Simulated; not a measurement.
# Mg2Ge (Fm-3m): Grüneisen parameters, part 2 of 2

Wanted: mode Grüneisen parameters of Mg2Ge (Fm-3m).

DFT PBEsol, scalar-relativistic, plane waves, PAW; PAW set soft_1.

So far, highest frequency on the path or at a solved wavevector (cm⁻¹): step 2 (the dispersion) 331.

The database entry behind the starting cell differs from later determinations by our own check (0.1 to 0.3 % short, probably kX units), so it need not match the best structure at ambient conditions.

## Step 4: Phonons at the other volume, volume ratio 0.97

The phonons are repeated at this volume on the same k and q meshes.

Input file input.yaml:

```yaml
crystal:
  lattice:
    - [0.0, 3.149805344, 3.149805344]
    - [3.149805344, 0.0, 3.149805344]
    - [3.149805344, 3.149805344, 0.0]
  atoms:
    - { symbol: Mg, position: [0.25, 0.25, 0.25] }
    - { symbol: Mg, position: [0.75, 0.75, 0.75] }
    - { symbol: Ge, position: [0.0, 0.0, 0.0] }
kpoints:
  mp_grid: { grid: [12, 12, 12] }
hamiltonian:
  xc: pbesol
  pseudopotentials: { kind: paw, paw: { folder: soft_1 }, xc_functional: pbe }
scf:
  occupations: { method: gaussian, width: 0.01 }
output:
  eigenvalues: true
phonons:
  method: dfpt
  qmesh: [4, 4, 4]
  temperatures: { t_max: 1000, t_step: 50 }
  qpath:
    path:
      - [[0.0, 0.0, 0.0], [0.5, 0.0, 0.5], [0.625, 0.25, 0.625]]
      - [[0.375, 0.375, 0.75], [0.0, 0.0, 0.0], [0.5, 0.5, 0.5], [0.5, 0.25, 0.75], [0.5, 0.0, 0.5]]
    npoints: 10
```

Launch:

```sh
$ dft run input.yaml --threads 4 --pin off --max-ram 10240MiB --backend cpu --events-out ev --progress --plain --runs-dir out
```

Numbers of over 12 decimals in the logs are rounded to 6 here.

The program printed:

```text
[...]
Crystal: 3 atoms, lattice volume = 62.500 Å³
Basis set: ecut = 420 eV, 1243 PW (Γ), exchange–correlation on 60×60×60 points (8 copies of the dense FFT grid, shifted against one another)
Bands: 21, of which v1, the nominal top of the filled ones, is band 17 counted from 1 (16 counted from 0)
Symmetry: 48 space group operations
k-points: 72 of 1728
[...]
SCF iter   1: F=—  HF=-8078.542623 eV  |F-HF|=—  |Δ(HF+E_count)|=         —  Δρ=3.34e-2  dr2=5.64e-1  ethr=3.10e-3  ⟨swp⟩=6.1  Hψ=6811  notcnv=0
[...]
SCF iter   9: F=-8078.453608 eV  HF=-8078.453608 eV  |F-HF|=1.82e-12  |Δ(HF+E_count)|=  4.55e-12  Δρ=5.49e-8  dr2=8.55e-13  ethr=1.00e-12  ⟨swp⟩=4.7  Hψ=7545  notcnv=0
SCF 1 converged in 9 iterations: F = -8078.453608 eV  dr2 = 8.55e-13
[...]
SCF iter   5: F=-8078.453608 eV  HF=-8078.453608 eV  |F-HF|=1.82e-12  |Δ(HF+E_count)|=  1.00e-11  Δρ=5.27e-8  dr2=6.27e-13  ethr=1.00e-12  ⟨swp⟩=3.0  Hψ=3321  notcnv=0
SCF 2 converged in 5 iterations: F = -8078.453608 eV  dr2 = 6.27e-13
k-points: 163 of 1728 (irreducible under 8 space group operations, time reversal used)
[...]
SCF iter   3: F=-8078.453608 eV  HF=-8078.453608 eV  |F-HF|=4.82e-11  |Δ(HF+E_count)|=  7.37e-11  Δρ=3.10e-7  dr2=1.97e-11  ethr=1.00e-12  ⟨swp⟩=2.0  Hψ=6846  notcnv=0
SCF 3 converged in 3 iterations: F = -8078.453608 eV  dr2 = 1.97e-11
NSCF: frozen V_eff on 163 k-points
[...]
Bands: 18, of which v1, the nominal top of the filled ones, is band 17 counted from 1 (16 counted from 0)
k-points: 280
[...]
Eigensolver: Dense (280 Hₖ)
SCF iter   1: F=—  HF=-8078.450345 eV  |F-HF|=—  |Δ(HF+E_count)|=         —  Δρ=7.42e-5  dr2=1.00e-6  ethr=1.00e-1
[...]
SCF iter   3: F=-8078.450347 eV  HF=-8078.450347 eV  |F-HF|=4.65e-8  |Δ(HF+E_count)|=   6.20e-7  Δρ=1.36e-5  dr2=4.74e-8  ethr=1.17e-9
SCF 1 converged in 3 iterations: F = -8078.450347 eV  dr2 = 4.74e-8
[...]
SCF converged after 9 iterations
Free energy (F): -8078.453608 eV
[...]
Internal energy: -8078.453608 eV  (E = F + TS)
E sigma→0 (E₀):  -8078.453608 eV
Entropy (-TS):   -0.000000 eV (-0.000 meV/atom)
Fermi energy:    7.175535 eV
[...]
--- Band table (eV; the first three rows and the last of 72) ---
  k-point 0: bands = [... 13 lower, -2.7763, 7.1485, 7.1485, 7.1485, 8.3539, 10.0530, 10.0530, 10.0530]
  k-point 1: bands = [... 13 lower, -2.7155, 6.3758, 7.0716, 7.0716, 8.8215, 10.1945, 10.1945, 10.2362]
  k-point 2: bands = [... 13 lower, -2.5378, 5.2096, 6.8928, 6.8928, 8.9073, 10.4658, 10.4658, 11.0606]
  k-point 71: bands = [... 13 lower, -0.9515, 3.4006, 3.4006, 4.3445, 9.9075, 10.9776, 11.0742, 11.0742]
[...]
ASR residual: 1.241e-5 → 0.000e0 eV/Å²; symmetrization residual: 3.615e-8 eV/Å²
  ASR residual per site (eV/Å²): 1.24e-5 1.24e-5 4.92e-6
  Γ frequencies (cm⁻¹): 0.00 0.00 0.00 227.67 227.67 227.67 265.81 265.81 265.81
[...]
ε∞ (high-frequency dielectric tensor):
       15.728098     0.000000    -0.000000
        0.000000    15.728098     0.000000
       -0.000000     0.000000    15.728098
[...]
Born effective charges Z* (e; rows j = field, columns β = displacement):
    site 0:
         1.75796   -0.00000   -0.00000
        -0.00000    1.75796    0.00000
         0.00000   -0.00000    1.75796
    site 1:
         1.75796   -0.00000   -0.00000
        -0.00000    1.75796    0.00000
         0.00000    0.00000    1.75796
    site 2:
        -3.51592    0.00000    0.00000
         0.00000   -3.51592   -0.00000
        -0.00000   -0.00000   -3.51592
  Z* charge neutrality: 2.771e-3 e pre-enforcement
[...]
optical modes at Γ without the LO–TO term, one row a degenerate level:
      ω (cm⁻¹)  modes    IR ((D/Å)²/amu)
        227.67      3            29.3810
        265.81      3             0.0000
  optical modes at Γ + LO–TO along q̂ = [1.0000, 0.0000, 0.0000]:
      ω (cm⁻¹)  modes    IR ((D/Å)²/amu)
        227.67      2            19.5873
        265.81      3             0.0000
        270.34      1             9.7937
  optical modes at Γ + LO–TO along q̂ = [0.0000, 1.0000, 0.0000]:
      ω (cm⁻¹)  modes    IR ((D/Å)²/amu)
        227.67      2            19.5873
        265.81      3             0.0000
        270.34      1             9.7937
  optical modes at Γ + LO–TO along q̂ = [0.0000, 0.0000, 1.0000]:
      ω (cm⁻¹)  modes    IR ((D/Å)²/amu)
        227.67      2            19.5873
        265.81      3             0.0000
        270.34      1             9.7937
--- Phonons (arbitrary-q DFPT): 8 irreducible q on the 4×4×4 mesh ---
[...]
interpolated dispersion: 63 rows × 9 modes
[...]
```

Wall time 7.9 min (4 threads of Arm Neoverse V2, shared host); peak memory 4.6 GiB.

This step gave:

* gap on the k-mesh: 0.05416 eV
* sum-rule residual before enforcement: 1.24e-5 eV/Å²
* miss of the charge sum rule: 0.002771 e
* estimated error of the dielectric tensor: 0.04950
* estimated error of the Born charges: 0.01586 e
* highest frequency on the path or at a solved wavevector: 341.4 cm⁻¹
* mean frequency: 197.9 cm⁻¹
* Debye temperature (second moment): 389 K
* logarithmic mean frequency: 184.1 cm⁻¹
* highest optical mode at the zone centre (no LO-TO term): 265.8 cm⁻¹
* lowest optical zone-centre mode: 227.7 cm⁻¹
* mean high-frequency dielectric constant: 15.73
* largest Born charge (third of the trace): -3.516 e
* top of the zone-centre spectrum with the field: 270.3 cm⁻¹
* lowest mode on the q mesh (acoustic modes at Γ apart): 68.4 cm⁻¹
* zero-point energy per atom: 36.81 meV

Frequencies (cm⁻¹) solved at each irreducible wavevector; negative means imaginary. Frequencies by wavevector, by row:

```tsv
q in reciprocal lattice units	star	mode 1	mode 2	mode 3	mode 4	mode 5	mode 6	mode 7	mode 8	mode 9
0 0 0	1	0	0	0	227.7	227.7	227.7	265.8	265.8	265.8
0 0 0.25	8	68.4	68.4	129.2	221.1	228.4	228.4	253.1	253.1	297.9
0 0 -0.5	4	87.3	87.3	161.2	229.3	229.3	231.9	246.3	246.3	289.5
0 0.25 0.25	6	80.4	80.4	136	201.6	201.6	218.7	268.1	268.1	300
0 0.25 -0.5	24	105.4	122.1	155.2	181.7	190.3	204	265.4	266.8	303.2
0 0.25 -0.25	12	102.8	107.2	153.8	186.6	211.8	235.6	237.6	253.1	299.9
0 -0.5 -0.5	3	119.6	119.6	158.2	163.6	163.6	165.8	275.9	275.9	341.4
0.25 -0.5 -0.25	6	139.6	139.6	141.8	154.6	167.3	236.2	236.2	285	294.7
```

The highest optical mode at the zone centre (no LO-TO term) is 265.8 cm⁻¹, +10.4 cm⁻¹ against the base run.

## Step 5: Relaxing at another volume, volume ratio 1.03

The volume is scaled by 1.03 and held; symmetry leaves nothing to relax, so this is a single point. The modes can then be followed against volume.

input.yaml, the sections that differ from step 4:

```yaml
crystal:
  lattice:
    - [0.0, 3.2134549239, 3.2134549239]
    - [3.2134549239, 0.0, 3.2134549239]
    - [3.2134549239, 3.2134549239, 0.0]
  atoms:
    - { symbol: Mg, position: [0.25, 0.25, 0.25] }
    - { symbol: Mg, position: [0.75, 0.75, 0.75] }
    - { symbol: Ge, position: [0.0, 0.0, 0.0] }
output:
  forces: true
  stress: true
  eigenvalues: true
# kpoints, hamiltonian, scf: as in step 4
# phonons: removed
```

The program printed:

```text
[...]
Crystal: 3 atoms, lattice volume = 66.366 Å³
Basis set: ecut = 420 eV, 1291 PW (Γ), exchange–correlation on 64×64×64 points (8 copies of the dense FFT grid, shifted against one another)
Bands: 21, of which v1, the nominal top of the filled ones, is band 17 counted from 1 (16 counted from 0)
Symmetry: 48 space group operations
[...]
k-points: 72 of 1728
[...]
P = ⅓ Tr σ = -1.4561 GPa (-14.561 kbar)
--- Band table (eV; the first three rows and the last of 72) ---
  k-point 0: bands = [... 13 lower, -3.0802, 6.5840, 6.5840, 6.5840, 7.4558, 9.3631, 9.3631, 9.3631]
  k-point 1: bands = [... 13 lower, -3.0234, 5.7862, 6.5093, 6.5093, 7.9718, 9.4989, 9.4989, 9.5045]
  k-point 2: bands = [... 13 lower, -2.8576, 4.6641, 6.3356, 6.3356, 8.0902, 9.7637, 9.7637, 10.2292]
  k-point 71: bands = [... 13 lower, -1.4094, 2.9568, 2.9568, 3.9174, 9.3017, 10.2229, 10.2930, 10.2930]
[key lines of the parts left out:]
SCF converged after 7 iterations
Free energy (F): -8078.454706 eV
Fermi energy:    6.638410 eV
```

It took 1.4 s on 4 threads; peak memory 0.39 GiB; 5.1 s of CPU time.

Numbers from this step:

```
pressure           : -1.456 GPa
gap on the k-mesh  : 0.1088 eV
volume per atom    : 22.12 Å³
direct gap on mesh : 0.8717 eV
```

The run ends at a pressure of -1.46 GPa.

## Step 6: Phonons at the other volume, volume ratio 1.03

The phonons are repeated at this volume on the same k and q meshes.

input.yaml, as its differences from that of step 5:

```diff
@@ -17,4 +17,11 @@
 output:
-  forces: true
-  stress: true
   eigenvalues: true
+phonons:
+  method: dfpt
+  qmesh: [4, 4, 4]
+  temperatures: { t_max: 1000, t_step: 50 }
+  qpath:
+    path:
+      - [[0.0, 0.0, 0.0], [0.5, 0.0, 0.5], [0.625, 0.25, 0.625]]
+      - [[0.375, 0.375, 0.75], [0.0, 0.0, 0.0], [0.5, 0.5, 0.5], [0.5, 0.25, 0.75], [0.5, 0.0, 0.5]]
+    npoints: 10
```

The program printed:

```text
[...]
Crystal: 3 atoms, lattice volume = 66.366 Å³
Basis set: ecut = 420 eV, 1291 PW (Γ), exchange–correlation on 64×64×64 points (8 copies of the dense FFT grid, shifted against one another)
Bands: 21, of which v1, the nominal top of the filled ones, is band 17 counted from 1 (16 counted from 0)
Symmetry: 48 space group operations
k-points: 72 of 1728
[...]
ω (cm⁻¹)  modes    IR ((D/Å)²/amu)
[...]
248.73      1            10.7345
  optical modes at Γ + LO–TO along q̂ = [0.0000, 0.0000, 1.0000]:
      ω (cm⁻¹)  modes    IR ((D/Å)²/amu)
        204.43      2            21.4690
        245.61      3             0.0000
        248.73      1            10.7345
--- Phonons (arbitrary-q DFPT): 8 irreducible q on the 4×4×4 mesh ---
[...]
interpolated dispersion: 63 rows × 9 modes
[...]
[key lines of the parts left out:]
SCF converged after 9 iterations
Free energy (F): -8078.454706 eV
Fermi energy:    6.638411 eV
```

Elapsed: 8.2 min, on 4 threads; peak memory 4.8 GiB; 32 min of CPU time.

Numbers from this step:

| Property | Result |
| --- | --- |
| sum-rule residual before enforcement | 2.62e-5 eV/Å² |
| miss of the charge sum rule | 0.003058 e |
| estimated error of the dielectric tensor | 0.05496 |
| estimated error of the Born charges | 0.01605 e |
| highest frequency on the path or at a solved wavevector | 321.3 cm⁻¹ |
| mean frequency | 181.3 cm⁻¹ |
| Debye temperature (second moment) | 356 K |
| logarithmic mean frequency | 169.3 cm⁻¹ |
| highest optical mode at the zone centre (no LO-TO term) | 245.6 cm⁻¹ |
| lowest optical zone-centre mode | 204.4 cm⁻¹ |
| mean high-frequency dielectric constant | 17.18 |
| largest Born charge (third of the trace) | -3.681 e |
| top of the zone-centre spectrum with the field | 248.7 cm⁻¹ |
| lowest mode on the q mesh (acoustic modes at Γ apart) | 65.6 cm⁻¹ |
| zero-point energy per atom | 33.71 meV |
| heat capacity at 300 K | 23.29 J/(mol atoms K) |

The highest optical mode at the zone centre (no LO-TO term) is 245.6 cm⁻¹, -9.8 cm⁻¹ against the base run.

## Step 7: Grüneisen parameters

The Grüneisen parameter of a mode is minus the logarithmic change of its frequency with volume, −d ln ω / d ln V; weighted by heat capacity it gives the expansion.

This step gave:

| Property | Result |
| --- | --- |
| bulk modulus | 52.8 GPa |

The phonon branches at the labelled points (cm⁻¹):

```tsv
point	branch 1	branch 2	branch 3	branch 4	branch 5	branch 6	branch 7	branch 8	branch 9
Γ	0	0	0	216	216	255	255	255	259
halfway	78	78	131	192	192	209	255	255	290
X	117	117	150	155	155	161	262	262	331
halfway	116	126	140	153	160	176	258	260	321
U	114	127	143	159	172	192	248	255	302
jump to K	114	127	143	159	172	192	248	255	302
halfway	86	86	132	188	219	226	233	242	284
Γ	0	0	0	216	216	255	255	255	259
halfway	67	67	124	211	217	217	242	242	287
L	86	86	156	220	220	220	233	233	281
halfway	106	113	154	178	183	222	225	260	281
W	136	136	138	146	159	224	224	271	284
halfway	124	127	143	147	158	188	252	262	312
X	117	117	150	155	155	161	262	262	331
```

The same for volume x 0.97:

```tsv
point	branch 1	branch 2	branch 3	branch 4	branch 5	branch 6	branch 7	branch 8	branch 9
Γ	0	0	0	228	228	266	266	266	270
X	120	120	158	164	164	166	276	276	341
U	117	132	147	167	181	202	262	269	313
K	117	132	147	167	181	202	262	269	313
Γ	0	0	0	228	228	266	266	266	270
L	87	87	161	229	229	232	246	246	290
W	140	140	142	155	167	236	236	285	295
X	120	120	158	164	164	166	276	276	341
```

The same for volume x 1.03:

```tsv
point	branch 1	branch 2	branch 3	branch 4	branch 5	branch 6	branch 7	branch 8	branch 9
Γ	0	0	0	204	204	246	246	246	249
X	114	114	142	146	146	155	248	248	321
U	111	122	140	151	163	182	236	241	292
K	111	122	140	151	163	182	236	241	292
Γ	0	0	0	204	204	246	246	246	249
L	84	84	152	208	210	210	221	221	272
W	132	132	135	138	150	212	212	257	273
X	114	114	142	146	146	155	248	248	321
```

The first set of phonon branches as a text plot (rows in cm⁻¹):

```
    334 |           ***                                        **
    320 |         **   **                                     *
    306 |       **       **                                  *
    292 |      *           *****            ****           **
    277 |    **                 *****    ***    ***********
    263 |****    ********           *****             **** ******
    249 |*** ****       *****    ***********       ***      ***
    235 |   *              **********    ** *********      *
    220 |**  **              **** **************************
    206 |  **  *           **  *  ***       ****  ***       *
    192 |    ****        ** *** **                  **       *
    178 |       **     ** ** ***                      **      *
    164 |         ***********                           *********
    149 |       **  ***** ******              *******************
    135 |      *       ***      *            *           *****
    121 |            ********    *          *          **    ****
    107 |    **   ***      ****            *        ****
     92 |   *   **             ** **             ****
     78 |      *                 *        *  ****
     64 |  * **                   ***      **
     50 |   *                            **
     36 | **                        **   *
     21 | *                          *  *
      7 |*                            **
         Γ           X  U|K            Γ         L        W     X
```

Mode Grueneisen parameter -dln(w)/dln(V), modes matched by rank; at Γ the acoustic branches take the value of a neighbouring point of the path. Mode grüneisen parameters along the path, in :

```tsv
point	branch 1	branch 2	branch 3	branch 4	branch 5	branch 6	branch 7	branch 8	branch 9
Γ	1.14	1.14	1.08	1.80	1.80	1.32	1.32	1.32	1.39
halfway	1.07	1.07	1.23	1.61	1.61	1.45	1.70	1.70	1.18
X	0.81	0.81	1.85	1.84	1.84	1.10	1.78	1.78	1.01
halfway	0.82	0.83	1.52	1.72	1.80	1.57	1.77	1.79	1.07
U	0.82	1.43	0.88	1.64	1.71	1.76	1.76	1.80	1.20
jump to K	0.82	1.43	0.88	1.64	1.71	1.76	1.76	1.80	1.20
halfway	0.72	0.96	1.28	1.58	1.55	1.41	1.75	1.65	1.32
Γ	1.16	0.57	1.31	1.80	1.80	1.32	1.32	1.32	1.39
halfway	0.70	0.70	1.30	1.49	1.67	1.67	1.55	1.55	1.21
L	0.66	0.66	1.02	1.66	1.44	1.64	1.83	1.83	1.01
halfway	0.82	0.96	0.99	1.69	1.66	1.75	1.81	1.69	1.26
W	0.97	0.97	0.83	1.89	1.80	1.78	1.78	1.73	1.29
halfway	0.85	0.84	1.23	1.88	1.80	1.66	1.79	1.77	1.13
X	0.81	0.81	1.85	1.84	1.84	1.10	1.78	1.78	1.01
```

The mode Grüneisen parameters as a text plot (rows in , shown from 0.7 to 1.9 only):

```
   1.86 |            *     * **                               * *
   1.81 |**      **** *********       ***      ***  ************
   1.76 |  *    * *********    ** ****   **    *  **  ** ********
   1.71 |   *  *       *****      **       *  *   ** ******* *
   1.66 |    **  ***  * *****   **          ***  ********      *
   1.60 |    *****         * ****            **     *         * *
   1.55 |       *   *  *    *  ***          *  *   *
   1.50 |   *          *     *** *         **     *            *
   1.45 |      *         **      ***      *     **
   1.40 |*** **       *         *     ******
   1.35 | ***              *     *****  ****                    *
   1.30 |****       *   *   ******   ***  * *          *****  *
   1.25 |    ****          **              *         **     *
   1.20 |   **** *       **    *            **
   1.15 |***      **                 ***     *      *   *    *
   1.10 |** *** *    *  *    **     *         **   *     *  * *
   1.05 |      * ***   *       *  **           ** *    *       *
   1.00 |           *** *   *                   ********        *
   0.95 |                  *    *                     * ****
   0.89 |           *    **      *                   *  ** ***
   0.84 |             *** *                           **  * ****
   0.79 |            **  * **                       **         **
   0.74 |                    ** **       **        **
   0.69 |                      *        *  ****** **
         Γ           X  U|K            Γ         L        W     X
```

(dS/dlnV)/C_V. Thermodynamic Grueneisen parameter against temperature:

```tsv
temperature (K)	thermodynamic Grueneisen parameter
50	1.14
100	1.32
150	1.36
200	1.38
250	1.38
300	1.39
350	1.39
400	1.39
450	1.39
500	1.39
550	1.39
600	1.39
650	1.39
700	1.39
750	1.39
800	1.39
850	1.39
900	1.39
950	1.39
1000	1.39
```

Gamma C_V/(B V) at the static volume. The volume expansion by temperature:

```tsv
temperature (K)	volume expansion (1e-6/K)
50	8.51
100	27.2
150	37.6
200	42.6
250	45.4
300	47.0
350	48.0
400	48.7
450	49.1
500	49.5
550	49.7
600	49.9
650	50.1
700	50.2
750	50.3
800	50.4
850	50.4
900	50.5
950	50.5
1000	50.6
```

## Step 8: Results

| Quantity | Value |
| --- | --- |
| bulk modulus | 52.8 GPa |
| thermodynamic Grüneisen parameter at 300 K | 1.387 |
| volume expansion at 300 K, estimated | 46.99 × 10⁻⁶ K⁻¹ |

What this shows: By this estimate the volume grows by 47.0 × 10⁻⁶ per kelvin at 300 K. Without the field, the highest optical mode at Γ goes from 266 to 246 cm⁻¹ as the cell grows, a Grüneisen parameter of 1.32. Mode parameters on the path run from 0.57 to 1.9, with a median of 1.4. Branches are matched by rank, so values near crossings are rough. The expansion is the Grüneisen estimate at the static volume, with the static bulk modulus. The program warns that the interpolation holds no quadrupole term, so branches close to Γ can be off in this crystal. The PAW files were made for PBE and serve the other functionals too.

[Logs are printed without paths, hosts, clocks, repeated set-up lines and the standing remarks that a program may print on its own settings, such as how far it seeks lower states.]

[Hosts, paths, dates, database ids (printed as entryN), source tags and the programs' standing remarks are cut or masked in the printed files.]
